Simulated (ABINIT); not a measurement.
# KCl (Pm-3m): a self-consistent loop beyond G0W0, cycle by cycle, part 3 of 3

Aim: iterate the self-energy on KCl (Pm-3m) and follow the gap from cycle to cycle.

ABINIT 10.8.3; LDA and many-body steps on it, plane waves. Known limits of the many-body steps: not at the basis limit; coarse k mesh.

So far. Step 11 (evGW, cycle 1): Against G0W0 in ABINIT (4×4×4 mesh, 76 bands, screening to 130.6 eV, Godby-Needs plasmon pole), the gap moves by +1.159 eV. Step 14 (evGW, cycle 2): Against the cycle before, the gap moves by +0.097 eV.

## 15. Screening, 4×4×4 mesh, 76 bands, screening to 130.6 eV

This step: RPA screening on LDA, plane waves, norm-conserving pseudopotentials.

run.abi reads:

```
acell 3*1.0 Angstrom
rprim 
  3.839196000000 0.000000000000 0.000000000000
  0.000000000000 3.839196000000 0.000000000000
  0.000000000000 0.000000000000 3.839196000000
ntypat 2
znucl 19 17
natom 2
typat 1 2
xred 
  0.000000000000 0.000000000000 0.000000000000
  0.500000000000 0.500000000000 0.500000000000
pp_dirpath "pseudos"
pseudos "K.upf, Cl.upf"
ecut 32
ngkpt 4 4 4
nshiftk 1
shiftk 0 0 0
kptopt 1
chksymbreak 0
istwfk *1
occopt 1
irdwfk 1
optdriver 3
nband 76
ecuteps 4.8
inclvkb 2
awtr 1
symchi 1
gwcalctyp 10
mbpt_sciss 4.571 eV
nqptdm 1
qptdm 
  0 0 0
indata_prefix "in"
outdata_prefix "out"
tmpdata_prefix "tmp"
```

Launch:

```
OMP_NUM_THREADS=1 mpirun -n 4 abinit run.abi > log
```

Numbers of over 12 decimals in the logs are rounded to 6 here.

The program printed:

```text
.Version 10.8.3 of ABINIT. v10.8.2 released Aug 2026.

 Symmetries : space group Pm -3 m (#221); Bravais cP (primitive cubic)
[... echo of the input left out ...]
== DATASET  1 ==================================================================
-   mpi_nproc: 4, omp_nthreads: 1 (-1 if OMP is not activated)

--- !DatasetInfo
iteration_state: {dtset: 1, }
dimensions: {natom: 2, nkpt: 10, mband: 76, nsppol: 1, nspinor: 1, nspden: 1, mpw: 3362, }
cutoff_energies: {ecut:  32.0, pawecutdg:  -1.0, }
[...]
[... chi0 elements left out ...]
 For q-point:  0.000010 0.000020 0.000030
  dielectric constant =   2.0827
  dielectric constant without local fields =   2.3496

  Average fulfillment of the sum rule on Im[epsilon] for q-point    1 :     75.74  [%]
[... wings left out ...]
== END DATASET(S) ==============================================================
================================================================================

 -outvars: echo values of variables after computation  --------
           etotal      0.0000000000E+00
            nband          76
             nkpt          10
          spgroup         221
 [... the other variables as echoed above ...]

 Calculation completed.
```

Wall time 4.7 s (4 MPI ranks of Arm Neoverse V1, shared host); peak memory 0.46 GiB; 18 s of CPU time.

This step gave:

* ε∞ with local fields, on this mesh, along the program's q direction: 2.083
* the same without local fields: 2.350
* plasma frequency: 19.75 eV
* plane waves in the screening matrix: 179

This screening uses the functional's bands under a rigid shift, the mean opening of the cycle before.

## 16. Screening, 4×4×4 mesh, 76 bands, screening to 130.6 eV

This step: RPA screening on LDA from quasiparticle energies, plane waves, norm-conserving pseudopotentials.

Edit run.abi of step 15 so:

```diff
@@ -29,7 +29,15 @@
 symchi 1
+irdqps 1
 gwcalctyp 10
-mbpt_sciss 4.571 eV
-nqptdm 1
+nqptdm 9
 qptdm 
-  0 0 0
+  0.2500000000 0.0000000000 0.0000000000
+  0.5000000000 0.0000000000 0.0000000000
+  0.2500000000 0.2500000000 0.0000000000
+  0.5000000000 0.2500000000 0.0000000000
+  0.5000000000 0.5000000000 0.0000000000
+  0.2500000000 0.2500000000 0.2500000000
+  0.5000000000 0.2500000000 0.2500000000
+  0.5000000000 0.5000000000 0.2500000000
+  0.5000000000 0.5000000000 0.5000000000
 indata_prefix "in"
```

mrgscr.stdin reads:

```
2
merged
q0_SCR
out_SCR
1
```

Launch:

```
OMP_NUM_THREADS=1 mpirun -n 4 abinit run.abi > log; mrgscr < mrgscr.stdin
```

The program printed:

```text
.Version 10.8.3 of ABINIT. v10.8.2 released Aug 2026.

 Symmetries : space group Pm -3 m (#221); Bravais cP (primitive cubic)
[... echo of the input left out ...]
== DATASET  1 ==================================================================
-   mpi_nproc: 4, omp_nthreads: 1 (-1 if OMP is not activated)

--- !DatasetInfo
iteration_state: {dtset: 1, }
dimensions: {natom: 2, nkpt: 10, mband: 76, nsppol: 1, nspinor: 1, nspden: 1, mpw: 3362, }
cutoff_energies: {ecut:  32.0, pawecutdg:  -1.0, }
[...]
q-point number  1        q = ( 0.250000, 0.000000, 0.000000) [r.l.u.]
--------------------------------------------------------------------------------
[... chi0 elements left out ...]
  Average fulfillment of the sum rule on Im[epsilon] for q-point    2 :     94.58  [%]

--------------------------------------------------------------------------------
  q-point number  2        q = ( 0.500000, 0.000000, 0.000000) [r.l.u.]
--------------------------------------------------------------------------------
[... chi0 elements left out ...]
  Average fulfillment of the sum rule on Im[epsilon] for q-point    3 :     85.90  [%]

 [... 7 further q-points ...]
```

Elapsed: 11 s, on 4 MPI ranks; peak memory 0.58 GiB.

Numbers from this step:

```
plasma frequency                    : 19.75 eV
plane waves in the screening matrix : 179
```

This screening reads the quasiparticle levels of the cycle before.

## 17. evGW, cycle 3

This step: evGW on LDA, plane waves, norm-conserving pseudopotentials.

Edit run.abi of step 16 so:

```diff
@@ -23,12 +23,10 @@
 irdwfk 1
-optdriver 3
+optdriver 4
 nband 76
-ecuteps 4.8
-inclvkb 2
-awtr 1
-symchi 1
-irdqps 1
 gwcalctyp 10
-nqptdm 9
-qptdm 
+ecutsigx 32
+symsigma 1
+nkptgw 10
+kptgw 
+  0.0000000000 0.0000000000 0.0000000000
   0.2500000000 0.0000000000 0.0000000000
@@ -42,2 +40,17 @@
   0.5000000000 0.5000000000 0.5000000000
+bdgw 
+  1 14
+  1 14
+  1 14
+  1 14
+  1 14
+  1 14
+  1 14
+  1 14
+  1 14
+  1 14
+ecuteps 4.8
+irdscr 1
+ppmodel 1
+irdqps 1
 indata_prefix "in"
```

Launch:

```
OMP_NUM_THREADS=1 mpirun -n 4 abinit run.abi > log
```

The program printed:

```text
.Version 10.8.3 of ABINIT. v10.8.2 released Aug 2026.

 Symmetries : space group Pm -3 m (#221); Bravais cP (primitive cubic)
[... echo of the input left out ...]
== DATASET  1 ==================================================================
-   mpi_nproc: 4, omp_nthreads: 1 (-1 if OMP is not activated)

--- !DatasetInfo
iteration_state: {dtset: 1, }
dimensions: {natom: 2, nkpt: 10, mband: 76, nsppol: 1, nspinor: 1, nspden: 1, mpw: 3362, }
cutoff_energies: {ecut:  32.0, pawecutdg:  -1.0, }
[...]
.  kptgw no:  3; Maximum DeltaE = (   0.444  -0.722) for band index:  1
[...]
.  kptgw no:  9; Maximum DeltaE = (   0.167  -0.669) for band index:  1
.  kptgw no: 10; Maximum DeltaE = (   0.151  -0.721) for band index:  1

== END DATASET(S) ==============================================================
================================================================================

 -outvars: echo values of variables after computation  --------
           etotal      0.0000000000E+00
            nband          76
             nkpt          10
          spgroup         221
 [... the other variables as echoed above ...]

 Calculation completed.
```

Wall time 1.7 min (4 MPI ranks); peak memory 1.2 GiB.

Numbers from this step:

```
quasiparticle gap on the mesh                         : 8.664 eV
gap of the density functional on the mesh             : 4.364 eV
k of the valence top                                  : 0.5, 0.5, 0
k of the conduction bottom                            : 0, 0, 0
least direct quasiparticle gap on the computed points : 8.902 eV
```

Against the cycle before, the gap moves by +0.005 eV.

## 18. Side by side

Times are wall times on 4 MPI ranks of Arm Neoverse V1, shared host, good to a factor of about two. A run's time includes the screening step that it read.

```
           run   mesh  bands  screening cutoff (eV)  DFT gap (eV)  gap on the mesh (eV)  direct (eV)  ε∞ used     time
          G0W0  4×4×4     76                  130.6         4.364                 7.403        7.635     2.53     20 s
evGW0, cycle 1  4×4×4     76                  130.6         4.364                 8.049        8.285     2.53    2 min
evGW0, cycle 2  4×4×4     76                  130.6         4.364                 7.848        8.083     2.53  1.9 min
evGW0, cycle 3  4×4×4     76                  130.6         4.364                 7.866        8.101     2.53  1.9 min
evGW0, cycle 4  4×4×4     76                  130.6         4.364                 7.860        8.095     2.53    2 min
 evGW, cycle 1  4×4×4     76                  130.6         4.364                 8.562        8.799     2.14    2 min
 evGW, cycle 2  4×4×4     76                  130.6         4.364                 8.659        8.896     2.09    2 min
 evGW, cycle 3  4×4×4     76                  130.6         4.364                 8.664        8.902     2.08    2 min
```

## 19. Summary of results

- G0W0: 7.403 eV
- evGW0, cycle 1: 8.049 eV
- evGW0, cycle 2: 7.848 eV
- evGW0, cycle 3: 7.866 eV
- evGW0, cycle 4: 7.860 eV
- evGW, cycle 1: 8.562 eV
- evGW, cycle 2: 8.659 eV
- evGW, cycle 3: 8.664 eV
- known limits: not at the basis limit; coarse k mesh

In words: Only the bands that the input lists are updated; the others, empty or deep, keep the functional's energies or take a rigid shift. The evGW loop starts from the last levels of evGW0, so its cycles and time come on top of those. evGW0 ends at 7.86 eV, +0.46 eV from G0W0, after 4 cycles that took 6.9 min beside the first screening; the last moved the gap by 0.006 eV. evGW ends at 8.66 eV, +1.26 eV from G0W0, after 3 cycles that took 5.9 min beside the first screening; the last moved the gap by 0.005 eV. The first cycle of evGW0 takes the full correction, without the factor Z, so it overshoots the one-shot value. Bands and cutoff are finite, so the gap is not at the basis limit. The miss can reach some tenths of an eV and take either sign; the mesh is an error of its own. The 4×4×4 mesh is coarse for this cell, which bears on the long-range parts of exchange and screening. In the updated screening the q = 0 part is built from Kohn-Sham bands under a rigid shift, the other q from the quasiparticle levels.

[Paths, hosts, dates, memory and timing lines, banners, echoed tables and standing remarks are left out of the program output.]

[Logs are printed without paths, hosts, clocks, repeated set-up lines and the standing remarks that a program may print on its own settings, such as how far it seeks lower states.]

[Runs of the session that timed out or met a known fault of the program may be left out.]

[Hosts, paths, dates, database ids (printed as entryN), source tags and the programs' standing remarks are cut or masked in the printed files.]

[G0W0 gaps are taken among the corrected bands and points alone; a level outside them can change the order at an edge.]

[Where the unnamed code stands beside ABINIT at settings called matched, ABINIT's density can come from a denser mesh and the files from another edition; pairs whose starting gaps differed by over 0.03 eV were left out, so agreement reads better than it is.]
